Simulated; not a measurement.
# Magnetic state of Li2MnO2 from several starts

Wanted: the moments of Li2MnO2 and the energy of each order that was tried.

Program: an electronic-structure code. Level of theory: LDA with U = 5.2 eV on Mn d; plane-wave spin-polarised DFT, collinear, default PAW files, self-consistent single point. Results are calculated unless marked as measured.

### Step 1. Set-up

It takes space group P-3m1 (No. 164, trigonal). The conventional cell has a = 3.195 Å, b = 3.195 Å, c = 5.303 Å, α = 90.00°, β = 90.00°, γ = 120.00°. Nearest to Li lie 4 O at 1.91 to 1.99 Å. Mn has 6 O at 2.27 Å nearest. O has 4 Li at 1.91 to 1.99 Å and 3 Mn at 2.27 Å nearest. Farther neighbours and most contacts between anions are not listed.

As a file:

```cif
data_structure
_symmetry_space_group_name_H-M 'P 1'
_symmetry_Int_Tables_number 1
_cell_length_a 3.1950
_cell_length_b 3.1950
_cell_length_c 5.3030
_cell_angle_alpha 90.000
_cell_angle_beta 90.000
_cell_angle_gamma 120.000
_cell_volume 46.88
loop_
_atom_site_label
_atom_site_type_symbol
_atom_site_fract_x
_atom_site_fract_y
_atom_site_fract_z
_atom_site_occupancy
Li1 Li 0.66667 0.33333 0.39100 1
Li2 Li 0.33333 0.66667 0.60900 1
Mn3 Mn 0.00000 0.00000 0.00000 1
O4 O 0.33333 0.66667 0.24900 1
O5 O 0.66667 0.33333 0.75100 1
```

### Step 2. Run 1 (ferro +)

The first start has every moment pointing the same way.

input.yaml

```yaml
crystal:
  lattice:
    - [3.195, 0.0, 0.0]
    - [-1.5975, 2.7669511651, 0.0]
    - [0.0, 0.0, 5.303]
  atoms:
    - { symbol: Li, position: [0.6666666667, 0.3333333333, 0.391] }
    - { symbol: Li, position: [0.3333333333, 0.6666666667, 0.609] }
    - { symbol: Mn, position: [0.0, 0.0, 0.0], spin: 4.5 }
    - { symbol: O, position: [0.3333333333, 0.6666666667, 0.249] }
    - { symbol: O, position: [0.6666666667, 0.3333333333, 0.751] }
magnetization:
  spin_polarized: true
kpoints:
  mp_grid: { grid: [8, 8, 4] }
hamiltonian:
  xc: lda
  hubbard:
    sites: [{ species: Mn, l: d, u_eff: 5.2 }]
    projectors: ortho-atomic
scf:
  occupations: { method: fermi_dirac, width: 0.1 }
checkpoint:
  write: ground.run
  compress: false
  write_wavefunctions: false
  write_every: 100000
```

On the command line:

```
dft run input.yaml --threads 4 --pin off --max-ram 8192MiB --backend cpu --events-out ev --progress --plain --runs-dir out
```

Numbers of over 12 decimals in the logs are rounded to 6 here.

What it wrote:

```text
Engine: dft, x86_64-unknown-linux-gnu
Pseudopotentials: kind: paw
Pseudopotential: Li, paw, valence charge 3, recommended cutoff 420 eV (normal), Li.paw
Pseudopotential: Mn, paw, valence charge 15, recommended cutoff 420 eV (normal), Mn.paw
Pseudopotential: O, paw, valence charge 6, recommended cutoff 420 eV (normal), O.paw
Functional definition: SPW92
  exchange = slater_x
  correlation = pw_c
Crystal: 5 atoms, lattice volume = 46.881 Å³
Basis set: ecut = 420 eV, 917 PW (Γ)
Bands: 24, of which v1, the nominal top of the filled ones, is band 17 counted from 1 (16 counted from 0)
Symmetry: 12 space group operations
Space group: P-3m1 (ITA 164), of the structure as read, at distance tolerance 3.6e-5 Å
Magnetic group: BNS 164.85 (UNI 1315), of the structure as read, at distance tolerance 3.6e-5 Å
k-points: 35 of 256
Non-local potential: Li, projectors of the file, l = 0: 3, l = 1: 2, l = 2: 1
Non-local potential: Mn, projectors of the file, l = 0: 3, l = 1: 2, l = 2: 3, l = 3: 1
Non-local potential: O, projectors of the file, l = 0: 2, l = 1: 2, l = 2: 1
PAW form: soft (Blöchl's): semilocal exchange-correlation on the pseudo side does not see the compensation charge
PAW frozen core: Mn, regenerated for the run's functional, and the local potential with it (the file was generated under x = pbe(κ = 0.804, μ = 0.219515), c = pbe(β = 0.066725))
PAW frozen core: O, regenerated for the run's functional, and the local potential with it (the file was generated under x = pbe(κ = 0.804, μ = 0.219515), c = pbe(β = 0.066725))
PAW one-centre angular grid: Li, 110 points (default); XC on 64 Gauss nodes
PAW one-centre angular grid: Mn, 590 points (default); XC on 64 Gauss nodes
PAW one-centre angular grid: O, 110 points (default); XC on 64 Gauss nodes
Initial density: superposition of atomic densities (chi_scale 0.1, normalization cell, long waves kept (reshape's long-wave potential 0.19 eV rms))
Starting moments: Σ|m| = 4.5 μB on 1 of 5 sites
Initial wavefunctions: pseudopotential atomic-orbital guess
Functional: x = slater, c = lda
SCF iter   1: F=—  HF=-5358.992634 eV  |F-HF|=—  |Δ(HF+E_count)|=         —  Δρ=1.01e-1 (↑1.01e-1 ↓7.79e-2)  dr2=1.10e1  dr2_m=3.17e-1  M=4.996 μB ∫|m|=4.996 μB  β_m=1.00  ethr=3.10e-3  ⟨swp⟩=4.4  Hψ=6240  notcnv=0
preconditioner: auto → Resta (q_TF=auto, 2.573 Å⁻¹)  ε∞=5.0  [insulator: Δε(μ)=0.745 eV  Ē_g=12.451 eV  σ=0.100 eV  W_gap=0.95  n_scr=22 (ndim 8)  ℏωp=24.9 eV  f_vac=0.000  D(μ)=0.04/eV (n_scr^D=0)  ε∞_Penn≈5.0]
spin=Collinear: Resta preconditioning applied to the charge; magnetization (m = ρ↑ − ρ↓) channel mixes plain (no charge-response kernel on spin).
SCF iter   2: F=—  HF=-5356.926267 eV  |F-HF|=—  |Δ(HF+E_count)|=    2.07e0  Δρ=4.69e-2 (↑4.69e-2 ↓1.79e-2)  dr2=1.26e0  dr2_m=2.11e-1  M=5.000 μB ∫|m|=5.000 μB  β_m=1.00  ethr=3.10e-3  ⟨swp⟩=2.9  Hψ=4094  notcnv=0  defer=69
SCF iter   3: F=—  HF=-5356.659979 eV  |F-HF|=—  |Δ(HF+E_count)|=   2.66e-1  Δρ=1.43e-2 (↑1.43e-2 ↓1.24e-2)  dr2=3.34e-1  dr2_m=6.63e-3  M=5.000 μB ∫|m|=5.000 μB  β_m=1.00  ethr=3.10e-3  ⟨swp⟩=2.3  Hψ=2769  notcnv=0  defer=65
SCF iter   4: F=—  HF=-5356.670240 eV  |F-HF|=—  |Δ(HF+E_count)|=   1.03e-2  Δρ=8.36e-3 (↑8.36e-3 ↓4.85e-3)  dr2=4.66e-2  dr2_m=3.49e-3  M=5.000 μB ∫|m|=5.000 μB  β_m=1.00  ethr=1.01e-3  ⟨swp⟩=2.7  Hψ=3543  notcnv=0  defer=65
SCF iter   5: F=—  HF=-5356.725178 eV  |F-HF|=—  |Δ(HF+E_count)|=   5.49e-2  Δρ=2.08e-3 (↑2.08e-3 ↓1.19e-3)  dr2=2.05e-3  dr2_m=5.25e-4  M=5.000 μB ∫|m|=5.000 μB  β_m=1.00  ethr=1.41e-4  ⟨swp⟩=2.2  Hψ=3306  notcnv=0  defer=67
SCF iter   6: F=—  HF=-5356.734383 eV  |F-HF|=—  |Δ(HF+E_count)|=   9.21e-3  Δρ=9.79e-4 (↑9.79e-4 ↓8.30e-4)  dr2=1.17e-3  dr2_m=2.34e-5  M=5.000 μB ∫|m|=5.000 μB  β_m=1.00  ethr=6.21e-6  ⟨swp⟩=2.0  Hψ=3004  notcnv=0  defer=67
SCF iter   7: F=—  HF=-5356.741037 eV  |F-HF|=—  |Δ(HF+E_count)|=   6.65e-3  Δρ=3.84e-4 (↑3.84e-4 ↓2.92e-4)  dr2=1.11e-4  dr2_m=1.48e-5  M=5.000 μB ∫|m|=5.000 μB  β_m=0.30  ethr=3.56e-6  ⟨swp⟩=2.0  Hψ=2996  notcnv=0  defer=67
Mixer restart at iter 7: flushing history
spin-set hold released at iteration 7 (site moments contracting): the magnetisation degrees of freedom join the quasi-Newton model from the next iteration; the mixer history was flushed
SCF iter   8: F=—  HF=-5356.744395 eV  |F-HF|=—  |Δ(HF+E_count)|=   3.36e-3  Δρ=2.44e-4 (↑2.44e-4 ↓2.13e-4)  dr2=4.51e-5  dr2_m=3.35e-6  M=5.000 μB ∫|m|=5.000 μB  β_m=0.63  ethr=3.35e-7  ⟨swp⟩=2.3  Hψ=2676  notcnv=0  defer=67
SCF iter   9: F=—  HF=-5356.747866 eV  |F-HF|=—  |Δ(HF+E_count)|=   3.47e-3  Δρ=2.92e-4 (↑2.92e-4 ↓2.80e-4)  dr2=1.05e-4  dr2_m=4.42e-6  M=5.000 μB ∫|m|=5.000 μB  β_m=0.57  ethr=1.37e-7  ⟨swp⟩=2.0  Hψ=2848  notcnv=0  defer=67
SCF iter  10: F=—  HF=-5356.747842 eV  |F-HF|=—  |Δ(HF+E_count)|=   2.41e-5  Δρ=6.65e-5 (↑6.65e-5 ↓3.58e-5)  dr2=1.91e-6  dr2_m=5.76e-7  M=5.000 μB ∫|m|=5.000 μB  β_m=0.59  ethr=1.37e-7  ⟨swp⟩=2.0  Hψ=2749  notcnv=0  defer=67
SCF iter  11: F=—  HF=-5356.747842 eV  |F-HF|=—  |Δ(HF+E_count)|=   6.92e-7  Δρ=3.27e-5 (↑2.00e-5 ↓3.27e-5)  dr2=6.83e-7  dr2_m=2.02e-7  M=5.000 μB ∫|m|=5.000 μB  β_m=0.80  ethr=5.79e-9  ⟨swp⟩=2.5  Hψ=2513  notcnv=0  defer=67
SCF iter  12: F=—  HF=-5356.747843 eV  |F-HF|=—  |Δ(HF+E_count)|=   2.75e-7  Δρ=1.31e-5 (↑1.02e-5 ↓1.31e-5)  dr2=1.24e-7  dr2_m=3.69e-8  M=5.000 μB ∫|m|=5.000 μB  β_m=0.84  ethr=2.07e-9  ⟨swp⟩=1.8  Hψ=1924  notcnv=0  defer=67
SCF iter  13: F=-5356.747843 eV  HF=-5356.747843 eV  |F-HF|=1.93e-9  |Δ(HF+E_count)|=   4.99e-8  Δρ=3.13e-6 (↑3.13e-6 ↓2.58e-6)  dr2=9.44e-9  dr2_m=1.61e-9  M=5.000 μB ∫|m|=5.000 μB  ethr=3.03e-10  ⟨swp⟩=2.0  Hψ=3117  notcnv=0
SCF 1 converged in 13 iterations: F = -5356.747843 eV  dr2 = 9.44e-9
  greatest PAW one-centre occupation: 1.005 electrons in one spin orbital (limit 2), on the Mn atom at site 2 (counted from 0), in its partial waves of l = 1
SCF converged after 13 iterations
Magnetization: 5.0000 μB (19.0000 up, 14.0000 down)
Absolute magnetization: 5.0000 μB (∫|ρ↑−ρ↓|, with the PAW one-centre terms)
Spin contamination: 0.0045 ħ² per cell (⟨S²⟩ above its minimum at these occupations)
Per-site moments (μB) at R_I (Å): [(0.00409239, 0.787495), (0.00409239, 0.7874955), (4.304999, 0.935771), (0.072080, 0.7874955), (0.072080, 0.787495)]
Free energy (F): -5356.747843 eV
Harris-Foulkes:  -5356.747843 eV  (|F-HF|=1.93e-9)
Internal energy: -5356.747842 eV  (E = F + TS)
E sigma→0 (E₀):  -5356.747843 eV
Entropy (-TS):   -0.000000 eV (-0.000 meV/atom)
Fermi energy:    8.640506 eV
--- Per-component energies (eV) ---
  E_band       = -482.658230
  E_kinetic    = 692.349552
  E_local      = -3273.697110  (includes V_loc(G=0)·N_el)
  E_nonlocal   = 292.836942
  E_hartree    = 1290.409485
  E_xc         = -277.372497
  E_vxc        = -357.201698  (∫ρ·V_xc dr)
  E_hubbard    = 0.688149  (on-site DFT+U / exact-exchange correction)
  E_vhub       = -12.308116  (the Hubbard potential's part of the band-sum identity)
  E_paw        = -1580.828808  (= ΣΔE_a)
  E_vpaw       = -405.459453  (= ΣTr[D̂ρ^β])
  E_aug_tail   = 0.005036  (compensation charges beyond the density's cutoff)
  E_ewald      = -2501.716387
  E_core_change = 0.577796  (= ΣΔE_core)
  E_smearing   = -0.000000  (= −TS)
  E_closure    = 0.000000  (closes the sum)
  Σ components = -5356.747843   (vs F -5356.747843, Δ=0.00e0)
Occupation matrices written to <dir>
```

The job ended after 0.67 s (4 threads of AMD EPYC 9B45 (Zen 5), shared host; peak memory 0.4 GiB; 2 s of CPU time).

The column dr2 measures how far the density is from self-consistency, as an energy; F and HF (Harris–Foulkes) agree once it is small.

Site moment by atom:

| atom | site moment (μB) |
| --- | --- |
| Li1 | 0.00 |
| Li2 | 0.00 |
| Mn3 | 4.30 |
| O4 | 0.07 |
| O5 | 0.07 |

The run ends ferromagnetic, with moments up to 4.30 μB.

### Step 3. Start 2: antiferro q=(1/2,0,0) +−

Wavevectors q are in fractions of the reciprocal vectors of the first cell as typed.

Now an order with opposed moments, at the same cutoff and smearing.

The shells start from the occupation matrices of the lowest run so far, in the hope that the orders share one orbital state.

This order needs a doubled cell of 10 atoms.

input.yaml

```yaml
crystal:
  lattice:
    - [6.39, 0.0, 0.0]
    - [-1.5975, 2.7669511651, 0.0]
    - [0.0, 0.0, 5.303]
  atoms:
    - { symbol: Li, position: [0.3333333334, 0.3333333333, 0.391] }
    - { symbol: Li, position: [0.8333333333, 0.3333333333, 0.391] }
    - { symbol: Li, position: [0.1666666666, 0.6666666667, 0.609] }
    - { symbol: Li, position: [0.6666666666, 0.6666666667, 0.609] }
    - { symbol: Mn, position: [0.0, 0.0, 0.0], spin: 4.5 }
    - { symbol: Mn, position: [0.5, 0.0, 0.0], spin: -4.5 }
    - { symbol: O, position: [0.1666666666, 0.6666666667, 0.249] }
    - { symbol: O, position: [0.6666666666, 0.6666666667, 0.249] }
    - { symbol: O, position: [0.3333333334, 0.3333333333, 0.751] }
    - { symbol: O, position: [0.8333333333, 0.3333333333, 0.751] }
magnetization:
  spin_polarized: true
kpoints:
  mp_grid: { grid: [4, 8, 4] }
hamiltonian:
  xc: lda
  hubbard:
    occupation_matrices:
      a2_more:
        matrix:
          - [0.998, 0.0, 0.0, 0.0, 0.0]
          - [0.0, 0.9973, 0.0, 0.0, -0.0005]
          - [0.0, 0.0, 0.9973, -0.0005, 0.0]
          - [0.0, 0.0, -0.0005, 0.9976, 0.0]
          - [0.0, -0.0005, 0.0, 0.0, 0.9976]
      a2_less:
        matrix:
          - [0.029, 0.0, 0.0, 0.0, 0.0]
          - [0.0, 0.0719, 0.0, 0.0, 0.0289]
          - [0.0, 0.0, 0.0719, 0.0289, 0.0]
          - [0.0, 0.0, 0.0289, 0.0504, 0.0]
          - [0.0, 0.0289, 0.0, 0.0, 0.0504]
    sites:
      - { site: 4, l: d, u_eff: 5.2, starting_ns: [{ spin: up, occupation_matrix: a2_more }, { spin: down, occupation_matrix: a2_less }] }
      - { site: 5, l: d, u_eff: 5.2, starting_ns: [{ spin: up, occupation_matrix: a2_less }, { spin: down, occupation_matrix: a2_more }] }
    projectors: ortho-atomic
scf:
  occupations: { method: fermi_dirac, width: 0.1 }
  lower_state_search: "off"
checkpoint:
  write: ground.run
  compress: false
  write_wavefunctions: false
  write_every: 100000
```

What it wrote:

```text
[...]
Crystal: 10 atoms, lattice volume = 93.761 Å³
Basis set: ecut = 420 eV, 1841 PW (Γ)
Bands: 48, of which v1, the nominal top of the filled ones, is band 33 counted from 1 (32 counted from 0)
Symmetry: 4 space group operations
[...]
k-points: 46 of 128
[...]
Starting moments: Σ|m| = 9 μB on 2 of 10 sites
Starting magnetic order: antiferromagnet; a translation exchanges its spin sublattices: spin-degenerate at every k-point
[...]
the translation (0.5, 0, 0) carries every atom to within crystal.symmetry.tolerance of an atom of its element with the starting moment reversed, but both spin channels are solved: the dense FFT box has an odd point count along it
SCF iter   1: F=—  HF=-10718.231366 eV  |F-HF|=—  |Δ(HF+E_count)|=         —  Δρ=9.13e-2 (↑9.13e-2 ↓9.13e-2)  dr2=2.35e1  dr2_m=4.01e-1  M=0.000 μB ∫|m|=9.131 μB  β_m=1.00  ethr=3.10e-3  ⟨swp⟩=5.2  Hψ=15750  notcnv=0  defer=191
[...]
SCF iter  11: F=-10713.523247 eV  HF=-10713.523247 eV  |F-HF|=7.53e-9  |Δ(HF+E_count)|=   7.27e-8  Δρ=3.23e-6 (↑3.19e-6 ↓3.23e-6)  dr2=3.65e-8  dr2_m=3.10e-10  M=0.000 μB ∫|m|=9.697 μB  ethr=1.52e-10  ⟨swp⟩=2.1  Hψ=7825  notcnv=0
SCF 1 converged in 11 iterations: F = -10713.523247 eV  dr2 = 3.65e-8
[...]
SCF converged after 11 iterations
Magnetization: 0.0000 μB (33.0000 up, 33.0000 down)
Absolute magnetization: 9.6971 μB (∫|ρ↑−ρ↓|, with the PAW one-centre terms)
[...]
Per-site moments (μB) at R_I (Å): [(0.00218269, 0.787495), (-0.00218269, 0.787495), (-0.00218269, 0.7874955), (0.00218269, 0.7874955), (4.300473, 0.935771), (-4.300473, 0.935771), (0.023896, 0.7874955), (-0.023896, 0.7874955), (-0.023896, 0.787495), (0.023896, 0.787495)]
Free energy (F): -10713.523247 eV
[...]
Internal energy: -10713.523247 eV  (E = F + TS)
E sigma→0 (E₀):  -10713.523247 eV
Entropy (-TS):   -0.000000 eV (-0.000 meV/atom)
Fermi energy:    8.719577 eV
[...]
--- Specified on-site occupations, and those of the state reported ---
  electrons in the specified blocks: 10.5228 specified, 10.5245 found
  site 4 (l=d) ↓: largest change of an orbital's occupation 0.0028; electrons 0.2736 specified, 0.2761 found; spectral distance 0.0017
  site 5 (l=d) ↑: largest change of an orbital's occupation 0.0028; electrons 0.2736 specified, 0.2761 found; spectral distance 0.0017
[...]
Occupation matrices written to <dir>
```

Elapsed: 2.3 s, on 4 threads; peak memory 0.72 GiB.

Site moment by atom:

| atom | site moment (μB) |
| --- | --- |
| Li1 | 0.00 |
| Li2 | 0.00 |
| Li3 | 0.00 |
| Li4 | 0.00 |
| Mn5 | 4.30 |
| Mn6 | -4.30 |
| O7 | 0.02 |
| O8 | -0.02 |
| O9 | -0.02 |
| O10 | 0.02 |

The run ends antiferromagnetic, with moments up to 4.30 μB, 2.76 meV an atom below the first run in free energy.

### Step 4. Run 3 (antiferro q=(0,1/2,1/2) +−)

The density is converged from the given moments; the state reached depends on that start.

The shells start from the occupation matrices of the lowest run so far, in the hope that the orders share one orbital state.

The cell is doubled to 10 atoms to hold this order.

This run holds the same structure in another cell (a 6.390 → 3.195 Å, b 3.195 → 6.390 Å, c 5.303 → 6.191 Å, α 90.0 → 58.9°, β 90.0 → 105.0°).

input.yaml

```yaml
crystal:
  lattice:
    - [3.195, 0.0, 0.0]
    - [-3.195, 5.5339023302, 0.0]
    - [-1.5975, 2.7669511651, 5.303]
  atoms:
    - { symbol: Li, position: [0.6666666667, 0.9711666666, 0.391] }
    - { symbol: Li, position: [0.6666666667, 0.4711666666, 0.391] }
    - { symbol: Li, position: [0.3333333333, 0.0288333333, 0.609] }
    - { symbol: Li, position: [0.3333333333, 0.5288333333, 0.609] }
    - { symbol: Mn, position: [0.0, 0.0, 0.0], spin: 4.5 }
    - { symbol: Mn, position: [0.0, 0.5, 0.0], spin: -4.5 }
    - { symbol: O, position: [0.3333333333, 0.2088333333, 0.249] }
    - { symbol: O, position: [0.3333333333, 0.7088333333, 0.249] }
    - { symbol: O, position: [0.6666666667, 0.7911666666, 0.751] }
    - { symbol: O, position: [0.6666666667, 0.2911666666, 0.751] }
magnetization:
  spin_polarized: true
kpoints:
  mp_grid: { grid: [8, 8, 8] }
hamiltonian:
  xc: lda
  hubbard:
    occupation_matrices:
      a2_more:
        matrix:
          - [0.9977, -0.0003, -0.0001, 0.0001, 0.0002]
          - [-0.0003, 0.997, 0.0002, -0.0001, -0.0002]
          - [-0.0001, 0.0002, 0.9968, 0.0, -0.0001]
          - [0.0001, -0.0001, 0.0, 0.997, 0.0001]
          - [0.0002, -0.0002, -0.0001, 0.0001, 0.9972]
      a2_less:
        matrix:
          - [0.0303, 0.0009, 0.0005, 0.0001, 0.0001]
          - [0.0009, 0.0726, -0.001, 0.0002, 0.0283]
          - [0.0005, -0.001, 0.0738, 0.0281, 0.0002]
          - [0.0001, 0.0002, 0.0281, 0.0497, 0.0]
          - [0.0001, 0.0283, 0.0002, 0.0, 0.0497]
    sites:
      - { site: 4, l: d, u_eff: 5.2, starting_ns: [{ spin: up, occupation_matrix: a2_more }, { spin: down, occupation_matrix: a2_less }] }
      - { site: 5, l: d, u_eff: 5.2, starting_ns: [{ spin: up, occupation_matrix: a2_less }, { spin: down, occupation_matrix: a2_more }] }
    projectors: ortho-atomic
scf:
  occupations: { method: fermi_dirac, width: 0.1 }
  lower_state_search: "off"
checkpoint:
  write: ground.run
  compress: false
  write_wavefunctions: false
  write_every: 100000
```

What it wrote:

```text
[...]
Free energy (F): -10713.523329 eV
[...]
Internal energy: -10713.523329 eV  (E = F + TS)
E sigma→0 (E₀):  -10713.523329 eV
Entropy (-TS):   -0.000000 eV (-0.000 meV/atom)
Fermi energy:    8.757344 eV
[...]
--- Specified on-site occupations, and those of the state reported ---
  electrons in the specified blocks: 10.5236 specified, 10.5245 found
[...]
Occupation matrices written to <dir>
[key lines of the parts left out:]
SCF converged after 11 iterations
Magnetization: 0.0000 μB (33.0000 up, 33.0000 down)
```

Run time: 12 s. Hardware: 4 threads; peak memory 2 GiB; 45 s of CPU time.

Site moment by atom:

| atom | site moment (μB) |
| --- | --- |
| Li1 | 0.00 |
| Li2 | 0.00 |
| Li3 | 0.00 |
| Li4 | 0.00 |
| Mn5 | 4.30 |
| Mn6 | -4.30 |
| O7 | -0.02 |
| O8 | 0.02 |
| O9 | -0.02 |
| O10 | 0.02 |

The run ends antiferromagnetic, with moments up to 4.30 μB, 2.76 meV an atom below the first run in free energy.

### Step 5. Order 4, typed as antiferro q=(0,1/2,0) +−

The density is converged from the given moments; the state reached depends on that start.

To compare like with like, the orbital state of the lowest run so far is carried over.

The cell is doubled to 10 atoms to hold this order.

This run holds the same structure in another cell (c 6.191 → 5.303 Å, α 58.9 → 90.0°, β 105.0 → 90.0°).

input.yaml

```yaml
crystal:
  lattice:
    - [3.195, 0.0, 0.0]
    - [-3.195, 5.5339023302, 0.0]
    - [0.0, 0.0, 5.303]
  atoms:
    - { symbol: Li, position: [0.6666666667, 0.1666666666, 0.391] }
    - { symbol: Li, position: [0.6666666667, 0.6666666666, 0.391] }
    - { symbol: Li, position: [0.3333333333, 0.3333333334, 0.609] }
    - { symbol: Li, position: [0.3333333333, 0.8333333333, 0.609] }
    - { symbol: Mn, position: [0.0, 0.0, 0.0], spin: 4.5 }
    - { symbol: Mn, position: [0.0, 0.5, 0.0], spin: -4.5 }
    - { symbol: O, position: [0.3333333333, 0.3333333334, 0.249] }
    - { symbol: O, position: [0.3333333333, 0.8333333333, 0.249] }
    - { symbol: O, position: [0.6666666667, 0.1666666666, 0.751] }
    - { symbol: O, position: [0.6666666667, 0.6666666666, 0.751] }
magnetization:
  spin_polarized: true
kpoints:
  mp_grid: { grid: [8, 4, 4] }
hamiltonian:
  xc: lda
  hubbard:
    occupation_matrices:
      a2_more:
        matrix:
          - [0.9977, 0.0, 0.0003, -0.0003, 0.0]
          - [0.0, 0.9967, 0.0, 0.0, 0.0001]
          - [0.0003, 0.0, 0.997, -0.0002, 0.0]
          - [-0.0003, 0.0, -0.0002, 0.9973, 0.0]
          - [0.0, 0.0001, 0.0, 0.0, 0.997]
      a2_less:
        matrix:
          - [0.0303, 0.0, -0.001, -0.0001, 0.0]
          - [0.0, 0.0744, 0.0, 0.0, 0.0279]
          - [-0.001, 0.0, 0.0721, 0.0284, 0.0]
          - [-0.0001, 0.0, 0.0284, 0.0497, 0.0]
          - [0.0, 0.0279, 0.0, 0.0, 0.0496]
    sites:
      - { site: 4, l: d, u_eff: 5.2, starting_ns: [{ spin: up, occupation_matrix: a2_more }, { spin: down, occupation_matrix: a2_less }] }
      - { site: 5, l: d, u_eff: 5.2, starting_ns: [{ spin: up, occupation_matrix: a2_less }, { spin: down, occupation_matrix: a2_more }] }
    projectors: ortho-atomic
scf:
  occupations: { method: fermi_dirac, width: 0.1 }
  lower_state_search: "off"
checkpoint:
  write: ground.run
  compress: false
  write_wavefunctions: false
  write_every: 100000
```

What it wrote:

```text
[...]
Crystal: 10 atoms, lattice volume = 93.761 Å³
Basis set: ecut = 420 eV, 1841 PW (Γ)
Bands: 48, of which v1, the nominal top of the filled ones, is band 33 counted from 1 (32 counted from 0)
Symmetry: 4 space group operations
[...]
k-points: 46 of 128
[...]
Starting moments: Σ|m| = 9 μB on 2 of 10 sites
[...]
Free energy (F): -10713.523247 eV
[...]
Internal energy: -10713.523247 eV  (E = F + TS)
E sigma→0 (E₀):  -10713.523247 eV
Entropy (-TS):   -0.000000 eV (-0.000 meV/atom)
Fermi energy:    8.719577 eV
[...]
--- Specified on-site occupations, and those of the state reported ---
  electrons in the specified blocks: 10.5236 specified, 10.5245 found
[...]
Occupation matrices written to <dir>
[key lines of the parts left out:]
SCF converged after 11 iterations
Magnetization: 0.0000 μB (33.0000 up, 33.0000 down)
```

Run time: 2.3 s. Hardware: 4 threads; peak memory 0.72 GiB.

The run ends antiferromagnetic, with moments up to 4.30 μB, 2.76 meV an atom below the first run in free energy.

(Continued in part 2 of 2.)

[Logs and program files are shortened in this print: banners, set-up blocks, solver, clock and traceback lines can be left out without a mark of their own.]

[Logs are printed without paths, hosts, clocks, repeated set-up lines and the standing remarks that a program may print on its own settings, such as how far it seeks lower states.]

[Hosts, paths, dates, database ids (printed as entryN), source tags and the programs' standing remarks are cut or masked in the printed files.]

[Where a cell is said to come from a database of computed structures, the database is the Materials Project.]
